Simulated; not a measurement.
# V_O-H in LuAsO4 (I4_1/amd), charge +2, part 2 of 3

How does the lattice of LuAsO4 (I4_1/amd) respond to V_O-H at charge +2, and which states lie at the filling edge? The model is a cell of 24 host atoms with 1 O taken out and 1 H put in.

Plane-wave PAW DFT, LDA; relaxation and single points of a defect supercell at fixed charge in a uniform background.

So far. Step 2 (Relaxation, LDA): Neighbours of the added atoms: H24: As5 1.52, Lu2 2.41, O12 2.50 Å.

## (3) Single point on the relaxed structure

Level of this step: plane-wave PAW DFT, LDA; single point of a charged defect supercell on the structure relaxed with LDA; PAW set soft_1.

Defect states can disperse in a cell of this size, so the energy is taken again at a 2×2×2 shifted mesh, on the relaxed structure. This run also reports how far each state near the gap is spread, and the spin density at the nuclei.

The sampling is now a 2×2×2 shifted mesh.

qp2_M1.point/input.yaml

```yaml
crystal:
  checkpoint: "../qp2_M1.relax_smeared.run"
  host: checkpoint
total_charge: 2
basis:
  ecutwfc: 420
  xc_grid: 2
hamiltonian:
  xc: lda
  pseudopotentials: { kind: paw, paw: { folder: soft_1 }, xc_functional: pbe }
kpoints:
  mp_grid: { grid: [2, 2, 2], shift: [0.5, 0.5, 0.5] }
magnetization:
  spin_polarized: true
  initial_magnetization: 1
  spin_locking: { lock_magnetization: hard }
scf:
  occupations: { method: fermi_dirac, width: 0.01 }
  max_iter: 60
output:
  forces: true
  eigenvalues: true
  charged_corrections:
    epsilon: [3.56, 3.56, 4.07]
    static_epsilon: [9.12, 9.12, 10.4]
    defect_position: [0.183945, 0.5, 0.56996]
  eigenstates: { localisation: true }
  populations: true
  efg: {}
  band_densities: [{ bands: [v1, v1] }, { bands: [c1, c1] }]
  write_density: true
  write_potential: true
  volumetric_format: npy
  elf: true
checkpoint:
  write: "../qp2_M1.point.run"
  compress: false
  write_wavefunctions: false
  write_every: 100000
```

Command:

```bash
dft run input.yaml --threads 4 --pin off --max-ram 15073MiB --backend cpu --events-out ev --progress --plain --runs-dir out
```

Numbers of over 12 decimals in the logs are rounded to 6 here.

What it wrote:

```text
[...]
crystal.checkpoint: the structure is that of <dir>, a `relax` run, at its step 8: its result, under lda at a charge of 2 e; 24 atoms read, 0 with a starting moment; no density is read with it (checkpoint.read); crystal.structure_sha256 for this input is
Lu: projections on atomic orbitals take those of the free atom [Kr 4d10] 4f14 5s2 5p6 5d1 6s2, of charge +0.00 (hamiltonian.pseudopotentials.projection_atoms); the dataset's partial waves leave at most 4.6e-5 of an orbital's norm unspanned inside its sphere
Lu: output.efg is read without spin–orbit coupling, which moves field gradients at and beside such atoms by some per cent and up to a factor of two; PAW files take it under magnetization.noncollinear and magnetization.spin_orbit
[...]
Crystal: 24 atoms, lattice volume = 291.127 Å³
Basis set: ecut = 420 eV, 5713 PW (Γ), exchange–correlation on 96×96×90 points (8 copies of the dense FFT grid, shifted against one another)
Bands: 150, of which v1, the nominal top of the filled ones, is band 125 counted from 1 (124 counted from 0)
Symmetry: 1 space group operations
[...]
k-points: 4 of 8 (time reversal used)
[...]
Starting moments: Σ|m| = 1 μB on 24 of 24 sites
[...]
SCF iter   1: F=—  HF=-85454.140418 eV  |F-HF|=—  |Δ(HF+E_count)|=         —  Δρ=7.96e-2 (↑7.33e-2 ↓7.96e-2)  dr2=1.22e2  dr2_m=1.14e-1  M=1.000 μB ∫|m|=1.114 μB  β_m=0.30  ethr=3.10e-3  ⟨swp⟩=5.0  Hψ=4910  notcnv=0  defer=40
[...]
SCF iter  19: F=-85448.563084 eV  HF=-85448.563084 eV  |F-HF|=1.92e-9  |Δ(HF+E_count)|=  1.02e-10  Δρ=4.52e-7 (↑2.12e-7 ↓4.52e-7)  dr2=1.15e-9  dr2_m=7.86e-11  M=1.000 μB ∫|m|=1.080 μB  ethr=1.82e-12  ⟨swp⟩=9.0  Hψ=8736  notcnv=0
SCF 1 converged in 19 iterations: F = -85448.563084 eV  dr2 = 1.15e-9
[...]
SCF converged after 19 iterations
[...]
Magnetization: 1.0000 μB (125.0000 up, 124.0000 down)
Absolute magnetization: 1.0824 μB (∫|ρ↑−ρ↓|, with the PAW one-centre terms)
[...]
Per-site moments (μB) at R_I (Å): [(0.028385, 0.912401), (0.011135, 0.886372), (0.010917, 0.891530), [... 21 left out ...]
Free energy (F): -85448.563084 eV
[...]
Internal energy: -85448.556681 eV  (E = F + TS)
E sigma→0 (E₀):  -85448.559882 eV
Entropy (-TS):   -0.006402 eV (-0.267 meV/atom)
Fermi energy:    7.995262 (↑ 10.179448, ↓ 7.995261) eV
[...]
--- Forces (eV/Å), atoms counted from 1 ---
  atom   1  Lu    -0.02998225    -0.00176248    -0.00360145
  atom   2  Lu     0.08246899    -0.12474860     0.01868539
  atom   3  Lu    -0.03280723    -0.00155109    -0.02574044
  [... 1 atom left out ...]
  atom   5  As     0.02741930    -0.04722771     0.06083409
  [... 4 atoms left out ...]
  atom  10  O     -0.05110272    -0.05465866    -0.04384146
  [... 1 atom left out ...]
  atom  12  O     -0.01243596     0.00719055    -0.07642710
  [... 2 atoms left out ...]
  atom  15  O     -0.02729589     0.03620245     0.04361518
  [... 2 atoms left out ...]
  atom  18  O     -0.02411448     0.02514201     0.07609303
  [... 1 atom left out ...]
  atom  20  O      0.01069327     0.06521354    -0.02756532
  [... 1 atom left out ...]
  atom  22  O     -0.00553574     0.02494335     0.00389740
  [... 1 atom left out ...]
  atom  24  H     -0.00580018    -0.00616558     0.00543926
  max |Σ_I F_I| component: 1.17e-5 eV/Å
--- PAW observables at the nuclei: V_zz in 10²¹ V/m², potentials from the cell's mean, atoms counted from 1 ---
  [... 2 lines on atoms farther from the defect left out ...]
  atom   2  Lu V_zz =   +21.987244   η = 0.2731   by run symmetry: allowed
            electrostatic potential = -13871.494540 V   contact ρ = 7953702.852816 e/Å³   contact ρ_s (e/Å³): all electrons -0.215467, valence -0.111106
  atom   3  Lu V_zz =   +15.988465   η = 0.4631   by run symmetry: allowed
[...]
atom   5  As V_zz =    -4.475926   η = 0.6712   by run symmetry: allowed
[...]
atom  10  O  V_zz =   +11.284452   η = 0.1747   by run symmetry: allowed
[...]
atom  12  O  V_zz =   +11.612217   η = 0.2383   by run symmetry: allowed
[...]
atom  15  O  V_zz =   +11.500404   η = 0.1112   by run symmetry: allowed
[...]
atom  18  O  V_zz =   +11.870514   η = 0.0587   by run symmetry: allowed
[...]
atom  20  O  V_zz =   +11.666762   η = 0.0622   by run symmetry: allowed
[...]
atom  22  O  V_zz =   +12.525458   η = 0.1492   by run symmetry: allowed
[...]
atom  24  H  V_zz =    +1.551363   η = 0.0838   by run symmetry: allowed
[...]
F Makov-Payne    = n/a  (the rows are of the electrons' constant alone; dft place-levels tells what screens the charge)
[...]
--- Band table (eV; the first three rows and the last of 8) ---
[...]
[... further k-points left out ...]
--- Löwdin populations: 24 sites ---
  site symbol       q [e]    m [muB]
     0     Lu     23.9078     0.0160
     1     Lu     23.8883     0.0044
     2     Lu     23.9234     0.0050
  [... 1 atom left out ...]
     4     As     13.2533    -0.0026
  [... 4 atoms left out ...]
     9      O      6.6073     0.0579
  [... 1 atom left out ...]
    11      O      6.5843     0.0073
  [... 2 atoms left out ...]
    14      O      6.6061     0.0476
  [... 2 atoms left out ...]
    17      O      6.5935     0.0317
  [... 1 atom left out ...]
    19      O      6.5892     0.0265
  [... 1 atom left out ...]
    21      O      6.6128     0.0353
  [... 1 atom left out ...]
    23      H      1.0163    -0.0000
  spilling = 0.004275 (of n_electrons = 249.000000)
--- Band densities, each state counted as filled ---
  window                                       electrons  max residual (eV)  cut levels
  bands: [v1, v1]                    1.000000 + 1.000000             7.6e-8           0
  bands: [c1, c1]                    1.000000 + 1.000000             1.2e-4           0
```

The job ended after 47 s (4 threads of Arm Neoverse V2, shared host; peak memory 1.2 GiB; 3 min of CPU time).

Reading the cycles: dr2 is the Hartree energy of the density residual (eV), the measure of convergence; HF is the Harris–Foulkes estimate of the energy, which meets the free energy F at convergence.

Under LDA at a 2×2×2 shifted mesh the largest force component on this structure is 0.30 eV/Å, so it isn't at rest in these settings.

States next to the filling edge at the first k-point, on the run's own zero (eigenstates.tsv). The participation number counts the atoms that a state is spread over, of 24; bands count from 0.

| spin | band | energy (eV) | occupation | participation | largest share on | share |
| --- | --- | --- | --- | --- | --- | --- |
| down | 118 | 7.624 | 1.00 | 15.4 | O16 | 0.14 |
| down | 119 | 7.687 | 1.00 | 16.1 | O17 | 0.11 |
| down | 120 | 7.817 | 1.00 | 14.6 | O19 | 0.13 |
| down | 121 | 7.859 | 1.00 | 15.8 | O17 | 0.10 |
| down | 122 | 7.928 | 1.00 | 15.6 | O19 | 0.10 |
| down | 123 | 7.945 | 0.99 | 14.9 | O16 | 0.12 |
| down | 124 | 8.028 | 0.04 | 12.1 | O23 | 0.13 |
| down | 125 | 12.492 | 0.00 | 9.8 | H24 | 0.22 |
| down | 126 | 13.217 | 0.00 | 20.6 | As6 | 0.09 |
| down | 127 | 13.529 | 0.00 | 17.4 | As7 | 0.10 |
| down | 128 | 14.002 | 0.00 | 15.6 | As6 | 0.15 |
| up | 119 | 7.589 | 1.00 | 16.5 | O13 | 0.10 |
| up | 120 | 7.723 | 1.00 | 13.7 | O17 | 0.13 |
| up | 121 | 7.787 | 1.00 | 14.3 | O14 | 0.14 |
| up | 122 | 7.807 | 1.00 | 13.9 | O22 | 0.13 |
| up | 123 | 7.835 | 1.00 | 15.1 | O11 | 0.11 |
| up | 124 | 7.882 | 1.00 | 14.9 | O16 | 0.11 |
| up | 125 | 12.479 | 0.00 | 9.9 | H24 | 0.22 |
| up | 126 | 13.173 | 0.00 | 20.2 | As6 | 0.09 |
| up | 127 | 13.491 | 0.00 | 17.4 | As8 | 0.11 |
| up | 128 | 13.952 | 0.00 | 15.8 | As6 | 0.14 |
| up | 129 | 14.260 | 0.00 | 13.3 | H24 | 0.15 |

Valence electrons by atom (Löwdin), nearest atoms first, with the excess over far atoms of the same element, which can also hold differences between inequivalent host sites (the log counts sites from 0):

| atom | distance from the centre (Å) | electrons | excess |
| --- | --- | --- | --- |
| H24 | 0.36 | 1.016 | - |
| As5 | 1.65 | 13.253 | 0.200 |
| Lu2 | 2.38 | 23.888 | -0.020 |
| O12 | 2.41 | 6.584 | 0.001 |
| O22 | 2.43 | 6.613 | 0.029 |
| Lu3 | 2.51 | 23.923 | 0.015 |
| O18 | 2.78 | 6.593 | 0.010 |
| O15 | 2.80 | 6.606 | 0.023 |

The largest moments in the atoms' spheres: O23 0.11, O11 0.11, O21 0.08, O16 0.07, O13 0.06, O14 0.05 μB.

Contact couplings A = (2/3) μ0 ge μB gN μN ρs / (2S h), for each element's most abundant magnetic isotope:

| atom | isotope | distance from the centre (Å) | contact spin density (e/Å³) | A (MHz) |
| --- | --- | --- | --- | --- |
| As6 | 75As | 4.52 | -0.382 | -43.5 |
| As7 | 75As | 3.68 | -0.375 | -42.7 |
| Lu4 | 175Lu | 4.22 | -0.328 | -24.8 |
| Lu1 | 175Lu | 4.51 | -0.308 | -23.3 |
| As8 | 75As | 3.37 | -0.166 | -18.8 |
| Lu2 | 175Lu | 2.38 | -0.215 | -16.3 |
| Lu3 | 175Lu | 2.51 | -0.157 | -11.8 |
| As5 | 75As | 1.65 | -0.0674 | -7.7 |
| O23 | 17O | 4.28 | 0.0321 | -2.9 |
| O11 | 17O | 4.67 | 0.0313 | -2.8 |

Spin density in the ac plane at fractional y = 0.500, through the centre, with atoms of Lu and As and O and H within 0.45 Å of it.

Ten even steps from '0' (-0.09 × 1e-2 e/Å³) to '9' (3.65 × 1e-2 e/Å³), each cell a mean:
```
0000000000000000000
0000000000000000000
0000000000000000000
0000000000000000000
0000000000000000000
0000000000000000000
0000000000000001100
0000000003510001210
0000000004710000100
0000000001200000000
0000000000000000000
1000000000000000001
6100036100001100016
5100179100004400004
0000022000002410000
0000000000000100000
0000000000000000000
```
Columns run along a (6.9 Å), rows up along c (6.2 Å). Atoms in or near the plane, at fractional coordinates: Lu at (0.52, 0.50), Lu at (0.99, 0.23), As at (0.00, 0.75), As at (0.48, 0.00), O at (0.83, 0.55), O at (0.68, 0.17), O at (0.31, 0.20), H at (0.19, 0.62).

Electrostatic potential energy in the ac plane at fractional y = 0.500, through the centre, with atoms of Lu and As and O and H within 0.45 Å of it. With pseudopotentials it is smooth inside the atoms' cores, unlike the true potential.

Values in eV, 9 rows by 16 columns, each cell a mean:
```
  2   6  11  13  12   5  -6   3   1  -6   7  13  14  13   9   3
  5  -5   1  11  13  12   8   4   4   9  12  14  13   8  -5   0
 11  -2  -5   3  10  12  10   8   5   7  10  13  11   3  -9   6
 -3   0  -3 -11   6   8  -1 -25 -40 -31  -5   7 -14 -32 -24  -5
  9  10  10  11  11   7 -10 -50 -61 -57 -19   5  -8 -20 -11   7
-13  -1   8  12  12  10   4 -12 -25 -16   1  10  11   9   0 -12
-59 -33   1   4 -18 -22  -3   9   8   5  -9  -9   4   1 -31 -58
-46 -21   4   4 -21 -29 -14  -3  -3 -11 -31 -30  -6   4 -19 -46
  2   7  11  13  10   0  -6  11  10  -7  -3   4  12  12   7   2
```
Columns run along a (6.9 Å; values clipped at the 3rd and 97th percentile), rows up along c (6.2 Å). Atoms in or near the plane, at fractional coordinates: Lu at (0.52, 0.50), Lu at (0.99, 0.23), As at (0.00, 0.75), As at (0.48, 0.00), O at (0.83, 0.55), O at (0.68, 0.17), O at (0.31, 0.20), H at (0.19, 0.62).

Valence density in the ac plane at fractional y = 0.500, through the centre, with atoms of Lu and As and O and H within 0.45 Å of it. It is the smooth field of the valence electrons, not physical close to the nuclei.

Ten steps, logarithmic in the rise over the least value, from '_' (0 e/Å³) to '@' (35 e/Å³), each cell a mean:
```
..____________::**%%**::____________..
::..__________..----::..__________....
++--..__________......____________..==
@@**::..__________..____________..--##
@@**--....____________________..::--%%
++--::::::______....::..____..------==
....::::::____..--++**==::..--++++==::
..__......____::++%%@@##--::==****==::
______________::**@@@@##--..--==++--..
______________..==####**::....::::::..
--::______......::--==::..______..::--
##++::....----::........::::..__::==##
@@##--..--++++==::....::====--..--**@@
@@**--..==****==::..::==****==::::**@@
**==....--==++----::::==++**==::..==**
::..____..::::--++##++------::..__..::
____________..--%%@@##--....__________
```
Columns run along a (6.9 Å), rows up along c (6.2 Å). Atoms in or near the plane, at fractional coordinates: Lu at (0.52, 0.50), Lu at (0.99, 0.23), As at (0.00, 0.75), As at (0.48, 0.00), O at (0.83, 0.55), O at (0.68, 0.17), O at (0.31, 0.20), H at (0.19, 0.62).

## (4) Single point on the relaxed structure

The energy is taken again at a 2×2×2 shifted mesh, on the same structure.

qp2_M1.s4/input.yaml, as its differences from qp2_M1.point/input.yaml of step 3:

```diff
@@ -19,2 +19,3 @@
   max_iter: 60
+  eigensolver: { kind: davidson }
 output:
@@ -26,12 +27,4 @@
     defect_position: [0.183945, 0.5, 0.56996]
-  eigenstates: { localisation: true }
-  populations: true
-  efg: {}
-  band_densities: [{ bands: [v1, v1] }, { bands: [c1, c1] }]
-  write_density: true
-  write_potential: true
-  volumetric_format: npy
-  elf: true
 checkpoint:
-  write: "../qp2_M1.point.run"
+  write: "../qp2_M1.s4.run"
   compress: false
```

What it wrote:

```text
[...]
Crystal: 24 atoms, lattice volume = 291.127 Å³
Basis set: ecut = 420 eV, 5713 PW (Γ), exchange–correlation on 96×96×90 points (8 copies of the dense FFT grid, shifted against one another)
Bands: 150, of which v1, the nominal top of the filled ones, is band 125 counted from 1 (124 counted from 0)
Symmetry: 1 space group operations
[...]
k-points: 4 of 8 (time reversal used)
[...]
Starting moments: Σ|m| = 1 μB on 24 of 24 sites
[...]
iter 1 solved again at ethr=4.87e-2 eV; its pass at ethr=1.00e-1 eV (dr2=1.21e2 eV) is discarded
[...]
SCF iter  19: F=-85448.563084 eV  HF=-85448.563084 eV  |F-HF|=6.50e-9  |Δ(HF+E_count)|=   3.89e-9  Δρ=8.47e-7 (↑3.81e-7 ↓8.47e-7)  dr2=3.66e-9  dr2_m=2.51e-10  M=1.000 μB ∫|m|=1.080 μB  ethr=1.08e-11  ⟨swp⟩=4.0  Hψ=2656  notcnv=0
[...]
--- Forces (eV/Å), atoms counted from 1 ---
  atom   1  Lu    -0.02998226    -0.00175365    -0.00360063
  atom   2  Lu     0.08244231    -0.12479207     0.01868003
  atom   3  Lu    -0.03278464    -0.00157272    -0.02573323
  [... 1 atom left out ...]
  atom   5  As     0.02742339    -0.04722615     0.06083143
  [... 4 atoms left out ...]
  atom  10  O     -0.05110421    -0.05466259    -0.04384419
  [... 1 atom left out ...]
  atom  12  O     -0.01243463     0.00719297    -0.07643258
  [... 2 atoms left out ...]
  atom  15  O     -0.02730007     0.03619977     0.04361461
  [... 2 atoms left out ...]
  atom  18  O     -0.02411258     0.02513576     0.07610063
  [... 1 atom left out ...]
  atom  20  O      0.01069407     0.06521563    -0.02755890
  [... 1 atom left out ...]
  atom  22  O     -0.00553280     0.02494676     0.00388598
  [... 1 atom left out ...]
  atom  24  H     -0.00579896    -0.00616540     0.00543865
  max |Σ_I F_I| component: 2.58e-5 eV/Å
[...]
--- Band table (eV; the first three rows and the last of 8) ---
[...]
[... further k-points left out ...]
[key lines of the parts left out:]
SCF converged after 19 iterations
Magnetization: 1.0000 μB (125.0000 up, 124.0000 down)
Free energy (F): -85448.563084 eV
Fermi energy:    7.995267 (↑ 10.179452, ↓ 7.995266) eV
```

Wall time 55 s (4 threads); peak memory 1.2 GiB.

Under LDA at a 2×2×2 shifted mesh the largest force component on this structure is 0.30 eV/Å, so it isn't at rest in these settings. Filled and empty levels lie 0.02 eV apart.

The largest moments in the atoms' spheres: O23 0.11, O11 0.11, O21 0.08, O16 0.07, O13 0.06, O14 0.05 μB.

(Continued in part 3 of 3.)

[Logs are printed without paths, hosts, clocks, repeated set-up lines and the standing remarks that a program may print on its own settings, such as how far it seeks lower states.]

[Hosts, paths, dates, database ids (printed as entryN), source tags and the programs' standing remarks are cut or masked in the printed files.]

[A defect's name tells the site on which it was built; relaxed atoms can leave that site.]

[For some hosts the program warned that the k-mesh of the response run may be too coarse for force constants and the static dielectric constant; such warnings are not shown here.]
